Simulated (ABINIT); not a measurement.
# PbSe (Clausthalite): G0W0 with and without spin-orbit coupling, part 2 of 2

Wanted: the effect of spin-orbit coupling on the quasiparticle gap of PbSe (Clausthalite).

ABINIT 10.8.3; PBE and many-body steps on it, plane waves. Known limits of the many-body steps: not at the basis limit; model gap, bands may invert with spin-orbit coupling; screening runs away on this mesh; bands may be inverted; screening head approximate; no spin-orbit coupling in some runs; coarse k mesh.

So far. Step 4 (Scalar-relativistic): The gap on the mesh goes from 0.30 eV to 0.28 eV, a correction of −0.02 eV. Step 5 (Empty states on the mesh, 4×4×4 mesh, 224 bands): On this mesh the gap is 0.172 eV.

## 7. With spin-orbit coupling

This step: G0W0 on PBE with spin-orbit coupling, plane waves, norm-conserving pseudopotentials.

Input file run.abi:

```
acell 3*1.0 Angstrom
rprim 
  -0.000000000000 3.060650000000 3.060650000000
  3.060650000000 0.000000000000 3.060650000000
  3.060650000000 3.060650000000 -0.000000000000
ntypat 2
znucl 82 34
natom 2
typat 1 2
xred 
  0.000000000000 0.000000000000 0.000000000000
  0.500000000000 0.500000000000 0.500000000000
pp_dirpath "pseudos"
pseudos "Pb.upf, Se.upf"
ecut 48
nspinor 2
ngkpt 4 4 4
nshiftk 1
shiftk 0 0 0
kptopt 1
chksymbreak 0
istwfk *1
occopt 1
irdwfk 1
optdriver 4
nband 204
gwcalctyp 0
ecutsigx 48
symsigma 0
nkptgw 2
kptgw 
  0.5000000000 0.0000000000 0.0000000000
  0.0000000000 0.0000000000 0.0000000000
bdgw 
  43 50
  43 52
ecuteps 4.4
irdscr 1
ppmodel 1
indata_prefix "in"
outdata_prefix "out"
tmpdata_prefix "tmp"
```

Command:

```console
> OMP_NUM_THREADS=1 mpirun -n 8 abinit run.abi > log
```

Numbers of over 12 decimals in the logs are rounded to 6 here.

Log:

```text
.Version 10.8.3 of ABINIT. v10.8.2 released Aug 2026.

 Symmetries : space group Fm -3 m (#225); Bravais cF (face-center cubic)
[... echo of the input left out ...]
== DATASET  1 ==================================================================
-   mpi_nproc: 8, omp_nthreads: 1 (-1 if OMP is not activated)

--- !DatasetInfo
iteration_state: {dtset: 1, }
dimensions: {natom: 2, nkpt: 8, mband: 204, nsppol: 1, nspinor: 2, nspden: 1, mpw: 6183, }
cutoff_energies: {ecut:  48.0, pawecutdg:  -1.0, }
electrons: {nelect:   4.60000000E+01, charge:   0.00000000E+00, occopt:   1.00000000E+00, tsmear:   1.00000000E-02, }

 SIGMA: Calculation of the GW corrections

 Based on a program developped by R.W. Godby, V. Olevano, G. Onida, and L. Reining.
 Incorporated in ABINIT by V. Olevano, G.-M. Rignanese, and M. Torrent.
.Using double precision arithmetic ; gwpc =  8

[... cell and pseudopotentials left out ...]
--------------------------------------------------------------------------------

 ==== K-mesh for the wavefunctions ====
 Number of points in the irreducible wedge :     8
[... list of points left out ...]
 Together with 48 symmetry operations and time-reversal symmetry
 yields    64 points in the full Brillouin Zone.

 ==== Q-mesh for screening function ====
 Number of points in the irreducible wedge :     8
[... list of points left out ...]
 Together with 48 symmetry operations and time-reversal symmetry
 yields    64 points in the full Brillouin Zone.

 vcoul_init : cutoff-mode = AUXILIARY_FUNCTION
 q-points for optical limit:   1
     1)      0.000010    0.000020    0.000030
 setmesh: FFT mesh size selected  =    54x   54x   54
          total number of points  =       157464

 Number of electrons calculated from density =   46.0000; Expected =   46.0000
[...]
number of omega for Sigma on real axis              0
 max omega for Sigma on real axis  [eV]           0.00
 zcut for avoiding poles [eV]                     0.10

 EPSILON^-1 parameters (SCR file):
 dimension of the eps^-1 matrix on file            169
 dimension of the eps^-1 matrix used               169
 number of plane-waves for wavefunctions          6183
 number of bands                                   204
 number of q-points in IBZ                           8
 number of frequencies                               2
 number of real frequencies                          1
 number of imag frequencies                          1

 matrix elements of self-energy operator (all in [eV])

 Perturbative Calculation

--- !SelfEnergy_ee
iteration_state: {dtset: 1, }
kpoint     : [   0.500,    0.000,    0.000, ]
spin       : 1
KS_gap     :    0.172
QP_gap     :    0.208
Delta_QP_KS:    0.036
data: !SigmaeeData |
     Band     E0 <VxcDFT>   SigX SigC(E0)      Z dSigC/dE  Sig(E)    E-E0       E
       43   5.725 -13.805 -16.057   1.983   0.784  -0.276 -14.016  -0.211   5.514
       44   5.725 -13.805 -16.057   1.983   0.784  -0.276 -14.016  -0.211   5.514
       45   6.992 -11.067 -10.606  -0.474   0.809  -0.235 -11.077  -0.010   6.982
[...]
--- !SelfEnergy_ee
iteration_state: {dtset: 1, }
kpoint     : [   0.000,    0.000,    0.000, ]
spin       : 1
KS_gap     :    4.834
QP_gap     :    5.431
Delta_QP_KS:    0.597
data: !SigmaeeData |
     Band     E0 <VxcDFT>   SigX SigC(E0)      Z dSigC/dE  Sig(E)    E-E0       E
[...]
51  12.605 -11.849  -6.938  -4.788   0.789  -0.267 -11.752   0.098  12.703
       52  12.605 -11.849  -6.938  -4.788   0.789  -0.267 -11.752   0.098  12.703

== END DATASET(S) ==============================================================
================================================================================

 -outvars: echo values of variables after computation  --------
           etotal      0.0000000000E+00
            nband         204
             nkpt           8
          spgroup         225
 [... the other variables as echoed above ...]

 Calculation completed.
```

Run time: 100 s. Hardware: 8 MPI ranks of AMD EPYC 9R45, shared host; peak memory 4.7 GiB.

This step gave:

```yaml
g0w0_gap_on_the_points_computed: 0.2080 eV
starting_gap_on_the_mesh: 0.1717 eV
k_of_the_valence_top: 0.5, 0, 0
k_of_the_conduction_bottom: 0.5, 0, 0
z_at_the_valence_top: 0.809
z_at_the_conduction_bottom: 0.795
least_direct_g0w0_gap_on_the_computed_points: 0.2080 eV
```

Against G0W0 in ABINIT (4×4×4 mesh, 102 bands, screening to 119.7 eV, Godby-Needs plasmon pole), the gap moves by −0.068 eV.

## 8. Side by side

Times are wall times on 8 MPI ranks of AMD EPYC 9R45, shared host, good to a factor of about two. A run's time includes the screening step that it read.

```csv
run,mesh,bands,screening cutoff (eV),DFT gap (eV),gap on the mesh (eV),direct (eV),ε∞ used,time
scalar-relativistic,4×4×4,102,119.7,0.296,0.276,0.276,114.25,18 s
with spin-orbit coupling,4×4×4,204,119.7,0.172,0.208,0.208,1366.78,4 min
```

## 9. What came out

```
scalar-relativistic      : 0.276 eV
with spin-orbit coupling : 0.208 eV
known limits             : not at the basis limit; model gap, bands may invert with spin-orbit coupling; screening runs away on this mesh; bands may be inverted; screening head approximate; no spin-orbit coupling in some runs; coarse k mesh
```

What this shows: With spin-orbit coupling: −0.068 eV against scalar-relativistic, −0.124 eV of it in the start. Bands and cutoff are finite, so the gap is not at the basis limit. The miss can reach some tenths of an eV and take either sign; the mesh is an error of its own. In the G0W0 runs levels were corrected at 2 k points alone, so a gap called «on the mesh» is the least over those, and an edge elsewhere would be missed. The 4×4×4 mesh is coarse for this cell, which bears on the long-range parts of exchange and screening. Where an edge is built on 6p states of lead, bismuth or thallium, scalar-relativistic gaps usually stand too wide, by a few tenths to over one eV. With atoms this heavy and so narrow a gap, spin-orbit coupling can invert the bands. These scalar-relativistic gaps are then model values, not to be set against experiment, and a spin-orbit change taken from DFT can't simply be added. On this mesh the RPA ε∞ passes 90, more than nearly any semiconductor shows; a coarse mesh does this where one point with a narrow direct gap carries much weight. The screening is then too strong, and the G0W0 gap should not be taken as the material's. With spin-orbit coupling the starting bands may be inverted, and one-shot GW on such a start is unreliable at the edges. The long-wavelength limit of the screening leaves out the non-local commutator, which shifts ε∞.

[Paths, hosts, dates, memory and timing lines, banners, echoed tables and standing remarks are left out of the program output.]

[Logs are printed without paths, hosts, clocks, repeated set-up lines and the standing remarks that a program may print on its own settings, such as how far it seeks lower states.]

[Runs of the session that timed out or met a known fault of the program may be left out.]

[Hosts, paths, dates, database ids (printed as entryN), source tags and the programs' standing remarks are cut or masked in the printed files.]

[G0W0 gaps are taken among the corrected bands and points alone; a level outside them can change the order at an edge.]

[Where the unnamed code stands beside ABINIT at settings called matched, ABINIT's density can come from a denser mesh and the files from another edition; pairs whose starting gaps differed by over 0.03 eV were left out, so agreement reads better than it is.]
